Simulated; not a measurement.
**Nb (Im-3m) as a conductor: channels at the Fermi level**

Is Nb (Im-3m) a good ballistic conductor?

Program: an electronic-structure code. Level of theory: plane-wave DFT, PBE, fully relativistic PAW files, spin-orbit coupling; ballistic transport by layer matching (Landauer), zero bias. Results are calculated unless marked as measured.

## 1. The starting structure

The structure is cubic, space group Im-3m (No. 229). Conventional cell: a = 3.328 Å, b = 3.328 Å, c = 3.328 Å, α = 90.00°, β = 90.00°, γ = 90.00°. Nearest to Nb lie 8 Nb at 2.88 Å.

## 2. Ground state

A single point of the primitive cell comes first: the pressure and the density of states show where the cell and the Fermi level stand.

input.yaml

```yaml
crystal:
  lattice:
    - [-1.66395, 1.66395, 1.66395]
    - [1.66395, -1.66395, 1.66395]
    - [1.66395, 1.66395, -1.66395]
  atoms:
    - { symbol: Nb, position: [0.0, 0.0, 0.0] }
hamiltonian:
  xc: pbe
  pseudopotentials: { kind: paw_fr }
scf:
  occupations: { method: fermi_dirac, width: 0.1 }
magnetization:
  noncollinear: true
  spin_orbit: true
kpoints:
  mp_grid: { grid: [17, 17, 17] }
output:
  dos: { projected: false, e_range: [-8, 6], de: 0.05 }
  forces: true
  stress: true
```

Command:

```bash
dft run input.yaml --threads 2 --pin off --max-ram 4096MiB --backend cpu --events-out ev --progress --plain --runs-dir out
```

Numbers of over 12 decimals in the logs are rounded to 6 here.

The program printed:

```text
Engine: dft, x86_64-unknown-linux-gnu
Pseudopotentials: kind: paw_fr
Pseudopotential: Nb, paw_fr, valence charge 13, recommended cutoff 420 eV (normal), Nb.paw#standard-fr
Functional definition: PBE
  parameter kappa = 0.804
  parameter beta = 0.066725
  exchange = pbe_x(kappa = kappa, mu = beta*pi^2/3)
  correlation = pbe_c(beta = beta)
non-collinear run that drives no moment, with spin-orbit: no starting moment large enough to seed its density (crystal.atoms[].spin), no starting occupations that ask for one, no magnetisation constraint and no magnetic field, so the semilocal B_xc is pinned to zero
Crystal: 1 atoms, lattice volume = 18.428 Å³
Basis set: ecut = 420 eV, 369 PW (Γ), exchange–correlation on 40×40×40 points (8 copies of the dense FFT grid, shifted against one another)
Bands: 22, of which v1, the nominal top of the filled ones, is band 13 counted from 1 (12 counted from 0)
Symmetry: 48 space group operations + 48 with time reversal
Magnetic group: BNS 229.141 (UNI 1643), of the structure as read, at distance tolerance 2.6e-5 Å
k-points: 165 of 4913
Projection manifold: j_resolved (fully-relativistic pseudo-atomic orbitals)
Non-local potential: Nb, projectors of the file, l = 0: 3, l = 1: 4, l = 2: 4, l = 3: 2
PAW form: soft (Blöchl's): semilocal exchange-correlation on the pseudo side does not see the compensation charge
PAW one-centre angular grid: Nb, 590 points (default); XC on 64 Gauss nodes
Initial density: superposition of atomic densities (chi_scale 0.1, normalization cell)
Initial wavefunctions: pseudopotential atomic-orbital guess
Functional: x = pbe(κ = 0.804, μ = 0.219515), c = pbe(β = 0.066725)
SCF iter   1: F=—  HF=-4553.771393 eV  |F-HF|=—  |Δ(HF+E_count)|=         —  Δρ=7.74e-2  dr2=1.26e0  dr2_m=0.00e0 (ungated)  ethr=3.10e-3  |M|=0.00e0 ∫|m|=0.00e0 μB  |m|>n=0.0e0 m-floor=0.0e0 τ_xc=0.0e0  β_m=0.30  ⟨swp⟩=7.4  Hψ=10088  notcnv=0  defer=10
preconditioner: auto → none  [metal: Δε(μ)=0.019 eV  Ē_g=7.743 eV  σ=0.100 eV  W_gap=0.05  n_scr=0 (ndim 8)  ℏωp=19.3 eV  f_vac=0.000  D(μ)=1.44/eV (n_scr^D=12)]
SCF iter   2: F=—  HF=-4553.402186 eV  |F-HF|=—  |Δ(HF+E_count)|=   3.69e-1  Δρ=4.20e-2  dr2=3.09e-1  dr2_m=0.00e0 (ungated)  ethr=3.10e-3  |M|=0.00e0 ∫|m|=0.00e0 μB  |m|>n=0.0e0 m-floor=0.0e0 τ_xc=0.0e0  β_m=0.44  ⟨swp⟩=2.8  Hψ=3903  notcnv=0  defer=388
SCF iter   3: F=—  HF=-4553.306833 eV  |F-HF|=—  |Δ(HF+E_count)|=   9.54e-2  Δρ=1.21e-2  dr2=9.72e-3  dr2_m=0.00e0 (ungated)  ethr=2.38e-3  |M|=0.00e0 ∫|m|=0.00e0 μB  |m|>n=0.0e0 m-floor=0.0e0 τ_xc=0.0e0  β_m=0.67  ⟨swp⟩=3.0  Hψ=3187  notcnv=0  defer=388
SCF iter   4: F=—  HF=-4553.306573 eV  |F-HF|=—  |Δ(HF+E_count)|=   2.60e-4  Δρ=1.25e-3  dr2=3.38e-4  dr2_m=0.00e0 (ungated)  ethr=7.48e-5  |M|=0.00e0 ∫|m|=0.00e0 μB  |m|>n=0.0e0 m-floor=0.0e0 τ_xc=0.0e0  β_m=0.72  ⟨swp⟩=2.0  Hψ=2785  notcnv=0  defer=382
SCF iter   5: F=—  HF=-4553.306453 eV  |F-HF|=—  |Δ(HF+E_count)|=   1.20e-4  Δρ=1.21e-4  dr2=1.12e-6  dr2_m=0.00e0 (ungated)  ethr=2.60e-6  |M|=0.00e0 ∫|m|=0.00e0 μB  |m|>n=0.0e0 m-floor=0.0e0 τ_xc=0.0e0  β_m=0.84  ⟨swp⟩=2.1  Hψ=2548  notcnv=0  defer=382
SCF iter   6: F=—  HF=-4553.306454 eV  |F-HF|=—  |Δ(HF+E_count)|=   5.64e-7  Δρ=1.31e-5  dr2=3.27e-8  dr2_m=0.00e0 (ungated)  ethr=7.69e-10  |M|=0.00e0 ∫|m|=0.00e0 μB  |m|>n=0.0e0 m-floor=0.0e0 τ_xc=0.0e0  β_m=0.92  ⟨swp⟩=8.7  Hψ=9332  notcnv=0
SCF iter   7: F=-4553.306454 eV  HF=-4553.306454 eV  |F-HF|=2.02e-10  |Δ(HF+E_count)|=   1.13e-8  Δρ=1.25e-6  dr2=2.75e-10  dr2_m=0.00e0 (ungated)  ethr=2.51e-10  |M|=0.00e0 ∫|m|=0.00e0 μB  |m|>n=0.0e0 m-floor=0.0e0 τ_xc=0.0e0  ⟨swp⟩=1.5  Hψ=5261  notcnv=0
SCF 1 converged in 7 iterations: F = -4553.306454 eV  dr2 = 2.75e-10
  greatest PAW one-centre occupation: 0.998 electrons in one spin orbital (limit 2), on the Nb atom at site 0 (counted from 0), in its partial waves of l = 0
SCF converged after 7 iterations
Magnetization: |M| = 0.0000 μB,  M = (+0.0000, +0.0000, +0.0000) μB
Absolute magnetization: 0.0000 μB (∫|m|)
  site 0: m = (+0.0000, +0.0000, +0.0000) μB, |m| = 0.0000 μB  (R = 1.19 Å)
Free energy (F): -4553.306454 eV
Harris-Foulkes:  -4553.306454 eV  (|F-HF|=2.02e-10)
Internal energy: -4553.255645 eV  (E = F + TS)
E sigma→0 (E₀):  -4553.281049 eV
Entropy (-TS):   -0.050809 eV (-50.809 meV/atom)
Fermi energy:    17.325720 eV
--- Per-component energies (eV) ---
  E_band       = -73.624548
  E_kinetic    = 394.262437
  E_local      = -706.790107  (includes V_loc(G=0)·N_el)
  E_nonlocal   = 119.755076
  E_hartree    = 219.794075
  E_xc         = -175.389322
  E_vxc        = -212.756220  (∫ρ·V_xc dr)
  E_paw        = -3074.285857  (= ΣΔE_a)
  E_vpaw       = -107.684370  (= ΣTr[D̂ρ^β])
  E_aug_tail   = 0.000006  (compensation charges beyond the density's cutoff)
  E_ewald      = -1330.601953
  E_smearing   = -0.050809  (= −TS)
  E_closure    = 0.000000  (closes the sum)
  Σ components = -4553.306454   (vs F -4553.306454, Δ=0.00e0)
--- Forces (eV/Å), atoms counted from 1 ---
  atom   1  Nb    -0.00000000     0.00000000     0.00000000
  max |Σ_I F_I| component: 2.15e-30 eV/Å
--- Stress (GPa, compression-positive) ---
       -2.466281      -0.000000      -0.000000
        0.000000      -2.466281      -0.000000
        0.000000      -0.000000      -2.466281
  P = ⅓ Tr σ = -2.4663 GPa (-24.663 kbar)
--- Band table (eV; the first three rows and the last of 165) ---
  k-point 0: bands = [... 9 lower, 11.4456, 17.6483, 17.6483, 17.6483, 17.6483, 17.7583, 17.7583, 20.5252, ... 5 higher]
  k-point 1: bands = [... 9 lower, 11.5851, 17.5834, 17.5834, 17.6632, 17.6632, 17.8357, 17.8357, 20.3930, ... 5 higher]
  k-point 2: bands = [... 9 lower, 11.9830, 17.3605, 17.3605, 17.5777, 17.5777, 18.2162, 18.2162, 20.1205, ... 5 higher]
  k-point 164: bands = [... 9 lower, 13.7571, 13.7790, 13.7790, 22.4293, 22.4293, 22.5256, 22.5256, 22.7343, ... 5 higher]
```

Elapsed: 4.1 s, on 2 threads of Intel Xeon Platinum 8488C (Sapphire Rapids), shared host; peak memory 0.47 GiB.

The column dr2 measures how far the density is from self-consistency, as an energy; F and HF (Harris–Foulkes) agree once it is small.

Numbers from this step:

```
free energy             : -4553.3065 eV
energy at zero smearing : -4553.2810 eV
Fermi energy            : 17.33 eV
pressure                : -2.466 GPa
```

The density of states has structure finer than the step of the table below, so its rows give means over 0.5 eV, whole bins alone (the curve runs from -8 to 3.7 eV). Peaks (eV: height): -2.55: 1.53, -1.35: 2.83, -0.25: 2.68, 3.20: 1.78.

Cut short of the highest computed levels, where the bands run out. Table of density of states by energy, zero at the Fermi level; means over each step:

```tsv
energy (eV)	density of states (states/eV a cell)
-6.5	0
-6.0	0.00232
-5.5	0.0423
-5.0	0.0773
-4.5	0.116
-4.0	0.174
-3.5	0.663
-3.0	1.14
-2.5	1.48
-2.0	0.735
-1.5	1.71
-1.0	1.44
-0.5	1.44
0.0	1.73
0.5	0.617
1.0	0.458
1.5	0.565
2.0	0.943
2.5	1.18
3.0	1.45
```

The pressure of -2.5 GPa shows that this functional would shrink the cell, by an amount that the stiffness sets; the lattice is kept as given.

## 3. Current along the normal of (100)

The cell is set up so that its first two vectors span the (100) plane. A perfect crystal passes every channel, so the count of right-moving states at the Fermi level is the result. The mesh across the current, 22×22, is finer than the density's, because channels open and close sharply across the zone. Energies from -0.27 to 0.27 eV in steps of 0.036 eV cover the slope of the Fermi function at 300 K, so the program can form a conductance.

System of this step: Nb. The structure is cubic, space group Im-3m (No. 229). Conventional cell: a = 3.328 Å, b = 3.328 Å, c = 3.328 Å, α = 90.00°, β = 90.00°, γ = 90.00°. Nearest to Nb lie 8 Nb at 2.88 Å. built on the (1 0 0) plane.

input.yaml, the sections that differ from step 2:

```yaml
crystal:
  lattice:
    - [3.3279, 0.0, 0.0]
    - [0.0, 3.3279, 0.0]
    - [0.0, 0.0, 3.3279]
  atoms:
    - { symbol: Nb, position: [0.0, 0.0, 0.0] }
    - { symbol: Nb, position: [0.5, 0.5, 0.5] }
kpoints:
  mp_grid: { grid: [12, 12, 12] }
output:
  transmission:
    leads: [[0, 0]]
    kmesh: [22, 22]
    e_range: [-0.27, 0.27]
    de: 0.036
# hamiltonian, scf, magnetization: as in step 2
```

The program printed:

```text
[...]
Crystal: 2 atoms, lattice volume = 36.856 Å³
Basis set: ecut = 420 eV, 739 PW (Γ)
Bands: 34, of which v1, the nominal top of the filled ones, is band 26 counted from 1 (25 counted from 0)
Symmetry: 96 space group operations + 96 with time reversal
[...]
k-points: 84 of 1728
Projection manifold: j_resolved (fully-relativistic pseudo-atomic orbitals)
[...]
SCF iter   1: F=—  HF=-9107.545186 eV  |F-HF|=—  |Δ(HF+E_count)|=         —  Δρ=7.76e-2  dr2=2.55e0  dr2_m=0.00e0 (ungated)  ethr=3.10e-3  |M|=0.00e0 ∫|m|=0.00e0 μB  |m|>n=0.0e0 m-floor=0.0e0 τ_xc=0.0e0  β_m=0.30  ⟨swp⟩=5.5  Hψ=6274  notcnv=0  defer=2
[...]
SCF iter   7: F=-9106.613957 eV  HF=-9106.613957 eV  |F-HF|=3.46e-11  |Δ(HF+E_count)|=   2.63e-9  Δρ=5.41e-7  dr2=5.65e-11  dr2_m=0.00e0 (ungated)  ethr=1.07e-11  |M|=0.00e0 ∫|m|=0.00e0 μB  |m|>n=0.0e0 m-floor=0.0e0 τ_xc=0.0e0  ⟨swp⟩=1.0  Hψ=4226  notcnv=0
SCF 1 converged in 7 iterations: F = -9106.613957 eV  dr2 = 5.65e-11
[...]
transmission: 40 of 390 steps passed
transmission: 80 of 390 steps passed
[...]
transmission: 390 of 390 steps passed
SCF converged after 7 iterations
Magnetization: |M| = 0.0000 μB,  M = (+0.0000, +0.0000, +0.0000) μB
Absolute magnetization: 0.0000 μB (∫|m|)
  site 0: m = (+0.0000, +0.0000, +0.0000) μB, |m| = 0.0000 μB  (R = 1.19 Å)
  site 1: m = (+0.0000, +0.0000, +0.0000) μB, |m| = 0.0000 μB  (R = 1.19 Å)
Free energy (F): -9106.613957 eV
[...]
Internal energy: -9106.515263 eV  (E = F + TS)
E sigma→0 (E₀):  -9106.564610 eV
Entropy (-TS):   -0.098694 eV (-49.347 meV/atom)
Fermi energy:    17.330568 eV
[...]
--- Band table (eV; the first three rows and the last of 84) ---
  k-point 0: bands = [... 22 lower, 17.6475, 17.6475, 17.6475, 17.6475, 17.7576, 17.7576, 20.5245, 20.5245, ... 4 higher]
  k-point 1: bands = [... 22 lower, 17.6314, 17.6314, 17.6705, 17.6705, 17.7821, 17.7821, 20.3135, 20.3135, ... 4 higher]
  k-point 2: bands = [... 22 lower, 17.6003, 17.6003, 17.6673, 17.6673, 17.9437, 17.9437, 19.7435, 19.7435, ... 4 higher]
  k-point 83: bands = [... 22 lower, 16.2828, 16.2828, 16.2828, 16.2828, 16.2828, 16.2828, 21.3326, 21.3326, ... 4 higher]
--- Transmission ---
  basis      : 97 plane waves across, 5 finite elements along
  points     : 78, standing for a mesh of 22 x 22
  filling    : by the input's occupations and mesh, since the crystals that have channels conduct as metals do. If one of these is a semiconductor, that mesh has misplaced its level
  energies   : 16 from -0.270000 to 0.270000 eV about the Fermi level, 0.036000 eV apart; the leads are filled to 0.000000 eV, and channels, transmission and decay are at 0.018000 eV
  crystal 0  : Nb2, at the sites [0, 0], period 3.3279 Å: whole cells are its period
    offset         : up to 0.0000 Å between an atom of the period and one for which it stands
    filled         : 23.8 meV over the level at which it is neutral
    channels       : 5.252066e0 of both spins
    conductance    : 1.8709e15 S/m² at 300 K; may be off by some 0.0 % by where its bands' edges are placed, 3.4 % from the k-mesh, 2.2 % from the distance to neutral
```

Wall time 5.5 min (2 threads); peak memory 0.6 GiB.

This step gave:

```yaml
free_energy: -9106.6140 eV
energy_at_zero_smearing: -9106.5646 eV
cell_area: 11.07 Å²
ballistic_conductance_of_the_lead: 1.87e15 S/m²
estimated_errors_of_the_lead_s_conductance: 0, 3.4, 2.2 % (band edges, k-mesh, distance from neutral)
lead_conductance_per_cell: 2.674 G₀
```

Both spins together. The open channels, zone mean, lead by energy, zero at the Fermi level:

```tsv
energy (eV)	open channels, zone mean, lead
-0.270	6.38
-0.234	6.38
-0.198	6.38
-0.162	6.28
-0.126	6.11
-0.090	5.75
-0.054	5.65
-0.018	5.42
0.018	5.25
0.054	5.10
0.090	4.97
0.126	4.66
0.162	4.44
0.198	4.29
0.234	4.14
0.270	3.89
```

Open channels over k1 and k2. At -0.0180 eV from the Fermi level (the log's summary may quote the solved energy on the other side of it), spin spinor.

Ten even steps from '0' (2.0) to '9' (12.0):
```
2222242246666642242222
2222242446666644242222
2222004446888644400222
6220020446888644020022
9440200026888620002044
2224000022444220000422
2244400224444422004442
6444422224444422224444
6666662444000444266666
6668884440000044488866
6668884440000044488866
6668884440000044488866
6666662444000444266666
6444422224444422224444
2244400224444422004442
2224000022444220000422
9440200026888620002044
6220020446888644020022
2222004446888644400222
2222242446666644242222
2222242246666642242222
2222692266666662296222
```
Columns: k1 (b1) from -0.5 to 0.455; rows upwards: k2 (b2) from -0.5 to 0.455.

Spin spinor, k parallel (0, 0); listed up to 1.5 Å⁻¹. Im kz of the slowest decaying states against energy, zero at the Fermi level:

```tsv
energy (eV)	decay 1 (Å⁻¹)	decay 2 (Å⁻¹)	decay 3 (Å⁻¹)	decay 4 (Å⁻¹)
-0.270	0.373	0.490	0.495	0.521
-0.234	0.375	0.475	0.482	0.510
-0.198	0.377	0.461	0.469	0.498
-0.162	0.379	0.446	0.455	0.486
-0.126	0.380	0.430	0.440	0.473
-0.090	0.382	0.413	0.424	0.459
-0.054	0.384	0.396	0.407	0.444
-0.018	0.378	0.385	0.389	0.429
0.018	0.359	0.368	0.387	0.412
0.054	0.338	0.346	0.388	0.394
0.090	0.317	0.321	0.375	0.390
0.126	0.292	0.293	0.353	0.391
0.162	0.257	0.267	0.329	0.393
0.198	0.212	0.238	0.300	0.394
0.234	0.145	0.203	0.267	0.395
0.270	0.159	0.223	0.396	0.897
```

The program's largest error estimate for it is 3.4 %, from the k-mesh.

By hand: G/A = G0 N/A = 7.748×10⁻⁵ S × 2.674 / 11.07×10⁻²⁰ m² = 1.87×10¹⁵ S/m², with N the thermal mean of the channels per spin.

(Continued in part 2 of 2.)

[Logs are printed without paths, hosts, clocks, repeated set-up lines and the standing remarks that a program may print on its own settings, such as how far it seeks lower states.]

[Hosts, paths, dates, database ids (printed as entryN), source tags and the programs' standing remarks are cut or masked in the printed files.]
